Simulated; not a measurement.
## La_Li (0) in a 54-atom cell of LiF (Fm-3m)

One charge state (0) of a substitutional impurity in LiF (Fm-3m), run in a cell of 54 host atoms with 1 Li taken out and 1 La put in.

Calculated with an electronic-structure code; plane-wave PAW DFT, PBEsol; relaxation and single points of a defect supercell.

### Step 1. Set-up

The cell holds 54 atoms: 26 Li, 27 F and 1 La. Cell: a = 8.499 Å, b = 8.499 Å, c = 8.499 Å, α = 60.0°, β = 60.0°, γ = 60.0°. It derives from LiF (space group Fm-3m). Nearest the centre at fractional (0.667, 0.667, 0.333): La51 at 0.00 Å, F28 at 2.00 Å, F34 at 2.00 Å, F32 at 2.00 Å, F44 at 2.00 Å, F46 at 2.00 Å, F50 at 2.00 Å, Li13 at 2.83 Å.

Structure file:

```xyz
54
Lattice="0.0000 6.0099 6.0099 6.0099 0.0000 6.0099 6.0099 6.0099 0.0000" Properties=species:S:1:pos:R:3 pbc="T T T"
Li    0.0000    0.0000    0.0000
F     2.0033    2.0033    2.0033
Li    2.0033    2.0033    0.0000
F     4.0066    4.0066    2.0033
Li    4.0066    4.0066    0.0000
F     6.0099    6.0099    2.0033
Li    2.0033    0.0000    2.0033
F     4.0066    2.0033    4.0066
Li    4.0066    2.0033    2.0033
F     6.0099    4.0066    4.0066
Li    6.0099    4.0066    2.0033
F     8.0132    6.0099    4.0066
Li    4.0066    0.0000    4.0066
F     6.0099    2.0033    6.0099
Li    6.0099    2.0033    4.0066
F     8.0132    4.0066    6.0099
Li    8.0132    4.0066    4.0066
F    10.0165    6.0099    6.0099
Li    0.0000    2.0033    2.0033
F     2.0033    4.0066    4.0066
Li    2.0033    4.0066    2.0033
F     4.0066    6.0099    4.0066
Li    4.0066    6.0099    2.0033
F     6.0099    8.0132    4.0066
Li    2.0033    2.0033    4.0066
F     4.0066    4.0066    6.0099
Li    4.0066    4.0066    4.0066
F     6.0099    6.0099    6.0099
Li    6.0099    6.0099    4.0066
F     8.0132    8.0132    6.0099
Li    4.0066    2.0033    6.0099
F     6.0099    4.0066    8.0132
Li    6.0099    4.0066    6.0099
F     8.0132    6.0099    8.0132
Li    8.0132    6.0099    6.0099
F    10.0165    8.0132    8.0132
Li    0.0000    4.0066    4.0066
F     2.0033    6.0099    6.0099
Li    2.0033    6.0099    4.0066
F     4.0066    8.0132    6.0099
Li    4.0066    8.0132    4.0066
F     6.0099   10.0165    6.0099
Li    2.0033    4.0066    6.0099
F     4.0066    6.0099    8.0132
Li    4.0066    6.0099    6.0099
F     6.0099    8.0132    8.0132
Li    6.0099    8.0132    6.0099
F     8.0132   10.0165    8.0132
Li    4.0066    4.0066    8.0132
F     6.0099    6.0099   10.0165
La    6.0099    6.0099    8.0132
F     8.0132    8.0132   10.0165
Li    8.0132    8.0132    8.0132
F    10.0165   10.0165   10.0165
```

Screening for the image-charge correction: ε∞ = 2.09, ε0 = 9.46, from a response run on this crystal (DFPT, PBEsol) at that run's own cell.

The cell's shortest repeat is 8.5 Å.

### Step 2. Relaxation, PBEsol

Each atom starts 0.05 Å or so off its site in a random direction: a symmetric start keeps its symmetry, and would miss off-centre moves and Jahn–Teller distortions. Forces are taken at one point at (¼, ¼, ¼).

Contents of q0.relax/input.yaml:

```yaml
crystal:
  lattice:
    - [0.0, 2.00329385, 2.00329385]
    - [2.00329385, 0.0, 2.00329385]
    - [2.00329385, 2.00329385, 0.0]
  atoms:
    - { symbol: Li, position: [0.0, 0.0, 0.0] }
    - { symbol: F, position: [0.5, 0.5, 0.5] }
  supercell: [3, 3, 3]
  defects: [{ substitution: { at: 50, symbol: La } }]
basis:
  ecutwfc: 420
  xc_grid: 2
hamiltonian:
  xc: pbesol
  pseudopotentials: { kind: paw, paw: { folder: soft_1 }, xc_functional: pbe }
kpoints:
  mp_grid: { grid: [1, 1, 1], shift: [0.25, 0.25, 0.25] }
scf:
  occupations: { method: fixed }
  max_iter: 80
output:
  forces: true
  charged_corrections: { epsilon: 2.09, static_epsilon: 9.46 }
relax:
  f_tol: 0.02
  max_steps: 80
  random_displacement: { amplitude: 0.05, seed: 2957 }
checkpoint:
  write: "../q0.relax.run"
  compress: false
  write_wavefunctions: true
  write_every: 100000
```

Command:

```bash
> dft run input.yaml --threads 4 --pin off --max-ram 7536MiB --backend cpu --events-out ev --progress --plain --runs-dir out
```

Numbers of over 12 decimals in the logs are rounded to 6 here.

Output:

```text
[... repeated set-up lines and file paths are left out, and long positions are rounded to six places ...]
Engine: dft, aarch64-unknown-linux-gnu
Pseudopotentials: kind: paw
Pseudopotential: Li, paw, valence charge 3, recommended cutoff 420 eV (normal), soft_1/Li.paw
Pseudopotential: F, paw, valence charge 7, recommended cutoff 420 eV (normal), soft_1/F.paw
Pseudopotential: La, paw, valence charge 11, recommended cutoff 420 eV (normal), soft_1/La.paw
Functional definition: PBEsol
  exchange = pbesol_x
  correlation = pbesol_c
Crystal: 54 atoms, lattice volume = 434.138 Å³
Basis set: ecut = 420 eV, 8441 PW (Γ), exchange–correlation on 120×120×120 points (8 copies of the dense FFT grid, shifted against one another)
Bands: 193, of which v1, the nominal top of the filled ones, is band 139 counted from 1 (138 counted from 0)
Symmetry: 1 space group operations
k-points: 1
Non-local potential: Li, projectors of the file, l = 0: 3, l = 1: 2, l = 2: 1
Non-local potential: F, projectors of the file, l = 0: 2, l = 1: 2, l = 2: 1
Non-local potential: La, projectors of the file, l = 0: 3, l = 1: 2, l = 2: 2, l = 3: 3
PAW form: soft (Blöchl's): semilocal exchange-correlation on the pseudo side does not see the compensation charge
PAW frozen core: F, regenerated for the run's functional, and the local potential with it (the file was generated under x = pbe(κ = 0.804, μ = 0.219515), c = pbe(β = 0.066725))
PAW frozen core: La, regenerated for the run's functional, and the local potential with it (the file was generated under x = pbe(κ = 0.804, μ = 0.219515), c = pbe(β = 0.066725))
PAW one-centre angular grid: Li, 110 points (default); XC on 64 Gauss nodes
PAW one-centre angular grid: F, 110 points (default); XC on 64 Gauss nodes
PAW one-centre angular grid: La, 590 points (default); XC on 64 Gauss nodes
Initial density: superposition of atomic densities (chi_scale 0.1, normalization cell, long waves kept (reshape's long-wave potential 0.22 eV rms))
Initial wavefunctions: pseudopotential atomic-orbital guess
Functional: x = pbesol(κ = 0.804, μ = 0.123457), c = pbesol(β = 0.046)
SCF iter   1: F=—  HF=-33148.059833 eV  |F-HF|=—  |Δ(HF+E_count)|=         —  Δρ=3.58e-1  dr2=9.95e2  ethr=3.10e-3  ⟨swp⟩=4.0  Hψ=621  notcnv=0  defer=48
preconditioner: auto → Resta (q_TF=auto, 2.533 Å⁻¹)  ε∞=3.3  [insulator: Δε(μ)=0.131 eV  Ē_g=17.422 eV  n_scr=112 (ndim 8)  ℏωp=26.7 eV  f_vac=0.000  ε∞_Penn≈3.3]
SCF iter   2: F=—  HF=-33229.993592 eV  |F-HF|=—  |Δ(HF+E_count)|=    8.19e1  Δρ=2.19e-1  dr2=3.09e2  ethr=3.10e-3  ⟨swp⟩=6.0  Hψ=552  notcnv=0  defer=48
SCF iter   3: F=—  HF=-33156.798992 eV  |F-HF|=—  |Δ(HF+E_count)|=    7.32e1  Δρ=1.21e-1  dr2=8.04e1  ethr=3.10e-3  ⟨swp⟩=4.0  Hψ=424  notcnv=0  defer=49
SCF iter   4: F=—  HF=-33125.555219 eV  |F-HF|=—  |Δ(HF+E_count)|=    3.12e1  Δρ=4.43e-2  dr2=1.25e1  ethr=3.10e-3  ⟨swp⟩=4.0  Hψ=539  notcnv=0  defer=48
SCF iter   5: F=—  HF=-33123.191023 eV  |F-HF|=—  |Δ(HF+E_count)|=    2.36e0  Δρ=3.39e-2  dr2=6.94e0  ethr=3.10e-3  ⟨swp⟩=4.0  Hψ=219  notcnv=0  defer=51
SCF iter   6: F=—  HF=-33121.010605 eV  |F-HF|=—  |Δ(HF+E_count)|=    2.18e0  Δρ=1.64e-2  dr2=1.80e0  ethr=2.50e-3  ⟨swp⟩=3.0  Hψ=323  notcnv=0  defer=50
SCF iter   7: F=—  HF=-33121.163363 eV  |F-HF|=—  |Δ(HF+E_count)|=   1.53e-1  Δρ=4.29e-2  dr2=1.31e1  ethr=6.47e-4  ⟨swp⟩=5.0  Hψ=486  notcnv=0  defer=50  recentre
SCF iter   8: F=—  HF=-33120.716660 eV  |F-HF|=—  |Δ(HF+E_count)|=   4.47e-1  Δρ=2.85e-2  dr2=7.01e0  ethr=6.47e-4  ⟨swp⟩=3.0  Hψ=158  notcnv=0  defer=50
SCF iter   9: F=—  HF=-33120.575829 eV  |F-HF|=—  |Δ(HF+E_count)|=   1.41e-1  Δρ=3.43e-2  dr2=8.36e0  ethr=6.47e-4  ⟨swp⟩=3.0  Hψ=156  notcnv=0  defer=49
SCF iter  10: F=—  HF=-33120.645159 eV  |F-HF|=—  |Δ(HF+E_count)|=   6.93e-2  Δρ=9.60e-3  dr2=1.05e0  ethr=6.47e-4  ⟨swp⟩=4.0  Hψ=479  notcnv=0  defer=51
[...]
SCF iter  71: F=—  HF=-33120.368728 eV  |F-HF|=—  |Δ(HF+E_count)|=   2.03e-5  Δρ=1.83e-3  dr2=3.12e-2  ethr=5.65e-6  ⟨swp⟩=1.0  Hψ=143  notcnv=0  defer=50
SCF iter  72: F=—  HF=-33120.371015 eV  |F-HF|=—  |Δ(HF+E_count)|=   2.29e-3  Δρ=1.88e-2  dr2=3.37e0  ethr=5.65e-6  ⟨swp⟩=1.0  Hψ=143  notcnv=0  defer=50  recentre
SCF iter  73: F=—  HF=-33120.371070 eV  |F-HF|=—  |Δ(HF+E_count)|=   5.51e-5  Δρ=1.86e-2  dr2=3.33e0  ethr=5.65e-6  ⟨swp⟩=1.0  Hψ=143  notcnv=0  defer=50
SCF iter  74: F=—  HF=-33120.368830 eV  |F-HF|=—  |Δ(HF+E_count)|=   2.24e-3  Δρ=2.04e-3  dr2=3.77e-2  ethr=5.65e-6  ⟨swp⟩=1.0  Hψ=143  notcnv=0  defer=51
SCF iter  75: F=—  HF=-33120.369368 eV  |F-HF|=—  |Δ(HF+E_count)|=   5.38e-4  Δρ=1.84e-2  dr2=3.24e0  ethr=5.65e-6  ⟨swp⟩=1.0  Hψ=143  notcnv=0  defer=51  recentre
SCF iter  76: F=—  HF=-33120.368724 eV  |F-HF|=—  |Δ(HF+E_count)|=   6.44e-4  Δρ=1.65e-3  dr2=2.43e-2  ethr=5.65e-6  ⟨swp⟩=2.0  Hψ=144  notcnv=0  defer=51
SCF iter  77: F=—  HF=-33120.368808 eV  |F-HF|=—  |Δ(HF+E_count)|=   8.38e-5  Δρ=1.97e-3  dr2=3.47e-2  ethr=5.65e-6  ⟨swp⟩=1.0  Hψ=143  notcnv=0  defer=50
SCF iter  78: F=—  HF=-33120.369368 eV  |F-HF|=—  |Δ(HF+E_count)|=   5.60e-4  Δρ=1.96e-3  dr2=3.56e-2  ethr=5.65e-6  ⟨swp⟩=1.0  Hψ=340  notcnv=0
SCF iter  79: F=—  HF=-33120.369335 eV  |F-HF|=—  |Δ(HF+E_count)|=   3.29e-5  Δρ=1.62e-2  dr2=2.51e0  ethr=5.65e-6  ⟨swp⟩=1.0  Hψ=340  notcnv=0  recentre
SCF iter  80: F=—  HF=-33120.369141 eV  |F-HF|=—  |Δ(HF+E_count)|=   1.94e-4  Δρ=2.03e-3  dr2=3.76e-2  ethr=5.65e-6  ⟨swp⟩=1.0  Hψ=340  notcnv=0
Error: did not converge after 80 iterations: dr2 = 3.76e-2 (threshold 1.00e-5), under the density mixer `msr1`, which `scf.mixing.algorithm: auto` chose by the deck's other keys (type `scf.mixing.algorithm: msr1` to keep it); [...]
```

Elapsed: 20 s, on 4 threads of Arm Neoverse V1, shared host; peak memory 0.74 GiB.

Residual by cycle:

cycle, log10 residual and a bar from the least value:
```
        1        3.0 ##############################
        8        0.8 ################
       15       -0.4 ########
       23       -1.1 ###
       30       -1.0 ####
       37        0.0 ##########
       44       -0.8 #####
       51        0.5 ##############
       58       -1.6 
       66       -1.4 #
       73        0.5 ##############
       80       -1.4 #
```

The run stopped without converging, so none of its numbers is a property of the system.

After 80 cycles the residual stands at 0.038, against 0.11 at cycle 41 and a least value of 0.016. The cap of 80 cycles in the input ended the loop.

The program's message: “Error: did not converge after 80 iterations: dr2 = 3.76e-2 (threshold 1.00e-5), under the density mixer `msr1`, which `scf.mixing.algorithm: auto` chose by the deck's other keys (type `scf.mixing.algo …”

### Step 3. Relaxing the atoms

Each atom starts 0.05 Å or so off its site in a random direction: a symmetric start keeps its symmetry, and would miss off-centre moves and Jahn–Teller distortions. Forces are taken at one point at (¼, ¼, ¼).

Run again with a Fermi–Dirac width of 0.01 eV in place of fixed occupations.

q0.relax_smeared/input.yaml, as its differences from q0.relax/input.yaml of step 2:

```diff
@@ -19,3 +19,3 @@
 scf:
-  occupations: { method: fixed }
+  occupations: { method: fermi_dirac, width: 0.01 }
   max_iter: 80
@@ -29,3 +29,3 @@
 checkpoint:
-  write: "../q0.relax.run"
+  write: "../q0.relax_smeared.run"
   compress: false
```

Output:

```text
[...]
Crystal: 54 atoms, lattice volume = 434.138 Å³
Basis set: ecut = 420 eV, 8441 PW (Γ), exchange–correlation on 120×120×120 points (8 copies of the dense FFT grid, shifted against one another)
Bands: 193, of which v1, the nominal top of the filled ones, is band 139 counted from 1 (138 counted from 0)
Symmetry: 1 space group operations
k-points: 1
[...]
SCF iter   1: F=—  HF=-33148.058361 eV  |F-HF|=—  |Δ(HF+E_count)|=         —  Δρ=3.58e-1  dr2=9.95e2  ethr=3.10e-3  ⟨swp⟩=6.0  Hψ=837  notcnv=0  defer=27
[...]
SCF iter  22: F=-33120.387035 eV  HF=-33120.387037 eV  |F-HF|=2.15e-6  |Δ(HF+E_count)|=   1.54e-6  Δρ=1.67e-5  dr2=2.21e-6  ethr=3.60e-9  ⟨swp⟩=3.0  Hψ=462  notcnv=0
SCF 1 converged in 22 iterations: F = -33120.387035 eV  dr2 = 2.21e-6
[...]
relax step   1: F+E_penalty+E_count = -33120.38703474 eV  Δ(F+E_penalty+E_count) = +0.000e0 eV  max|allowed force component| = 6.659e0 eV/Å  Δτ_max = 0.0000 Å  (22 SCF iters, dr2 threshold 1.00e-5 eV, accepted)
[... the SCF cycles and remarks between the steps are left out from here to the last step ...]
relax step   2: F+E_penalty+E_count = -33125.32843631 eV  Δ(F+E_penalty+E_count) = -4.941e0 eV  max|allowed force component| = 2.779e0 eV/Å  Δτ_max = 0.1909 Å  (15 SCF iters, dr2 threshold 1.00e-4 eV, accepted)
relax step   3: F+E_penalty+E_count = -33126.52706902 eV  Δ(F+E_penalty+E_count) = -1.199e0 eV  max|allowed force component| = 1.076e0 eV/Å  Δτ_max = 0.2000 Å  (10 SCF iters, dr2 threshold 1.00e-4 eV, accepted)
relax step   4: F+E_penalty+E_count = -33126.75807100 eV  Δ(F+E_penalty+E_count) = -2.310e-1 eV  max|allowed force component| = 3.809e-1 eV/Å  Δτ_max = 0.0499 Å  (10 SCF iters, dr2 threshold 1.00e-4 eV, accepted)
relax step   5: F+E_penalty+E_count = -33126.98981636 eV  Δ(F+E_penalty+E_count) = -2.317e-1 eV  max|allowed force component| = 1.187e0 eV/Å  Δτ_max = 0.2000 Å  (8 SCF iters, dr2 threshold 1.82e-5 eV, accepted)
relax step   6: F+E_penalty+E_count = -33127.20724551 eV  Δ(F+E_penalty+E_count) = -2.174e-1 eV  max|allowed force component| = 5.159e-1 eV/Å  Δτ_max = 0.0837 Å  (6 SCF iters, dr2 threshold 1.00e-4 eV, accepted)
relax step   7: F+E_penalty+E_count = -33127.37645686 eV  Δ(F+E_penalty+E_count) = -1.692e-1 eV  max|allowed force component| = 2.438e-1 eV/Å  Δτ_max = 0.2000 Å  (6 SCF iters, dr2 threshold 5.02e-5 eV, accepted)
relax step   8: F+E_penalty+E_count = -33127.43660329 eV  Δ(F+E_penalty+E_count) = -6.015e-2 eV  max|allowed force component| = 9.973e-2 eV/Å  Δτ_max = 0.0506 Å  (6 SCF iters, dr2 threshold 1.12e-5 eV, accepted)
relax step   9: F+E_penalty+E_count = -33127.43944365 eV  Δ(F+E_penalty+E_count) = -2.840e-3 eV  max|allowed force component| = 6.932e-2 eV/Å  Δτ_max = 0.0609 Å  (7 SCF iters, dr2 threshold 1.66e-6 eV, accepted)
relax step  10: F+E_penalty+E_count = -33127.44741892 eV  Δ(F+E_penalty+E_count) = -7.975e-3 eV  max|allowed force component| = 1.965e-2 eV/Å  Δτ_max = 0.0199 Å  (6 SCF iters, dr2 threshold 8.04e-7 eV, accepted)
iter 1 solved again at ethr=2.66e-10 eV; its pass at ethr=3.10e-3 eV (dr2=7.40e-7 eV) is discarded
[...]
SCF iter   3: F=-33127.447419 eV  HF=-33127.447419 eV  |F-HF|=2.41e-9  |Δ(HF+E_count)|=  2.62e-10  Δρ=2.31e-6  dr2=3.03e-8  ethr=3.60e-11  ⟨swp⟩=3.0  Hψ=447  notcnv=0
SCF 11 converged in 3 iterations: F = -33127.447419 eV  dr2 = 3.03e-8
relax step  11: F+E_penalty+E_count = -33127.44741938 eV  Δ(F+E_penalty+E_count) = -4.574e-7 eV  max|allowed force component| = 1.919e-2 eV/Å  Δτ_max = 0.0000 Å  (3 SCF iters, accepted)
NSCF: frozen V_eff on 1 k-points
the band table was solved once a step of the walk had ended and its energy, with any forces and stress, was formed, with the checks that follow a solve (842 applications of the Hamiltonian). They found nothing against the state; [...]
SCF converged after 3 iterations
Free energy (F): -33127.447419 eV
[...]
Internal energy: -33127.447419 eV  (E = F + TS)
E sigma→0 (E₀):  -33127.447419 eV
Fermi energy:    9.906991 eV
[...]
--- Forces (eV/Å), atoms counted from 1 ---
  atom   1  Li     0.00719905     0.00085968     0.00455890
  atom   2  F      0.00137979    -0.00935006    -0.00032377
  [... 25 atoms left out ...]
  atom  28  F      0.00142981     0.01105516    -0.01035922
  [... 3 atoms left out ...]
  atom  32  F     -0.00212725     0.00121750     0.00874368
  [... 1 atom left out ...]
  atom  34  F     -0.00147218    -0.00028196    -0.00689502
  atom  35  Li    -0.01422520     0.00376386     0.00917557
  [... 8 atoms left out ...]
  atom  44  F      0.00073563    -0.01197087    -0.00777003
  [... 1 atom left out ...]
  atom  46  F      0.00407497     0.00800196     0.01397720
  atom  47  Li    -0.01451773     0.00053418     0.00145564
  [... 2 atoms left out ...]
  atom  50  F     -0.01916952     0.01467335     0.01126344
  atom  51  La     0.01919158    -0.00998301    -0.00728527
  [... 1 atom left out ...]
  atom  53  Li     0.00909224    -0.00085967     0.00816306
  [... 1 atom left out ...]
  max |Σ_I F_I| component: 5.29e-5 eV/Å
--- Band table (eV) ---
[...]
--- Relaxed structure (11 steps of the walk, 11 accepted, 0 SCFs on fresh bases) ---
  F+E_penalty+E_count = -33127.44741938 eV   max|allowed force component| = 1.919e-2 eV/Å
  atoms:
    - { symbol: Li, position: [0.003753, 0.005774, -0.004895] }
    - { symbol: F, position: [0.167012, 0.166293, 0.165429] }
    [... 25 atoms left out ...]
    - { symbol: F, position: [0.513153, 0.440497, 0.521468] }
    [... 3 atoms left out ...]
    - { symbol: F, position: [0.512502, 0.855604, 0.107370] }
    [... 1 atom left out ...]
    - { symbol: F, position: [0.516341, 0.858070, 0.523968] }
    - { symbol: Li, position: [0.309082, 0.674331, 0.676665] }
    [... 8 atoms left out ...]
    - { symbol: F, position: [0.819545, 0.476024, 0.143560] }
    [... 1 atom left out ...]
    - { symbol: F, position: [0.819607, 0.475552, 0.561552] }
    - { symbol: Li, position: [0.665785, 0.314709, 0.685968] }
    [... 2 atoms left out ...]
    - { symbol: F, position: [0.817402, 0.896822, 0.143839] }
    - { symbol: La, position: [0.667505, 0.667633, 0.333832] }
    [... 1 atom left out ...]
    - { symbol: Li, position: [0.666783, 0.665946, 0.686632] }
    [... 1 atom left out ...]
```

Wall time 55 s (4 threads); peak memory 0.85 GiB.

The steps of the relaxation:

| step | energy less that of the first step (eV) | largest force component (eV/Å) |
| --- | --- | --- |
| 1 | 0.0000 | 6.6593 |
| 2 | -4.9414 | 2.7789 |
| 3 | -6.1400 | 1.0765 |
| 4 | -6.3710 | 0.3809 |
| 5 | -6.6028 | 1.1873 |
| 6 | -6.8202 | 0.5159 |
| 7 | -6.9894 | 0.2438 |
| 8 | -7.0496 | 0.0997 |
| 9 | -7.0524 | 0.0693 |
| 10 | -7.0604 | 0.0196 |
| 11 | -7.0604 | 0.0192 |

The atoms that moved most (Å, from the sites as typed, ahead of the random displacement, the mean shift of all atoms taken out):

| atom | dx | dy | dz | length |
| --- | --- | --- | --- | --- |
| F34 | 0.292 | 0.240 | 0.246 | 0.451 |
| F50 | 0.243 | -0.235 | 0.285 | 0.442 |
| F46 | 0.222 | 0.285 | -0.231 | 0.429 |
| F44 | -0.284 | -0.224 | -0.228 | 0.428 |
| F28 | -0.230 | 0.206 | -0.280 | 0.416 |
| F32 | -0.224 | -0.283 | 0.208 | 0.416 |
| F8 | -0.127 | 0.122 | 0.125 | 0.216 |
| F16 | 0.120 | -0.119 | -0.124 | 0.209 |

The largest force component ends at 0.0192 eV/Å, within the tolerance of 0.02 eV/Å. The energy fell by 7.06 eV, counted from the randomly displaced start.

Neighbours of La51 at the end:

| atom | distance (Å) |
| --- | --- |
| F50 | 2.303 |
| F46 | 2.305 |
| F34 | 2.311 |
| F32 | 2.313 |
| F28 | 2.314 |
| F44 | 2.319 |
| Li33 | 2.966 |
| Li15 | 2.968 |
| Li9 | 2.973 |
| Li13 | 2.976 |
| Li21 | 2.977 |
| Li35 | 2.982 |
| Li53 | 2.988 |
| Li37 | 2.992 |
| Li39 | 2.992 |
| Li47 | 2.996 |

(Part 1 of 2 ends here.)

[Logs are printed without paths, hosts, clocks, repeated set-up lines and the standing remarks that a program may print on its own settings, such as how far it seeks lower states.]

[Hosts, paths, dates, database ids (printed as entryN), source tags and the programs' standing remarks are cut or masked in the printed files.]

[A defect's name tells the site on which it was built; relaxed atoms can leave that site.]

[For some hosts the program warned that the k-mesh of the response run may be too coarse for force constants and the static dielectric constant; such warnings are not shown here.]
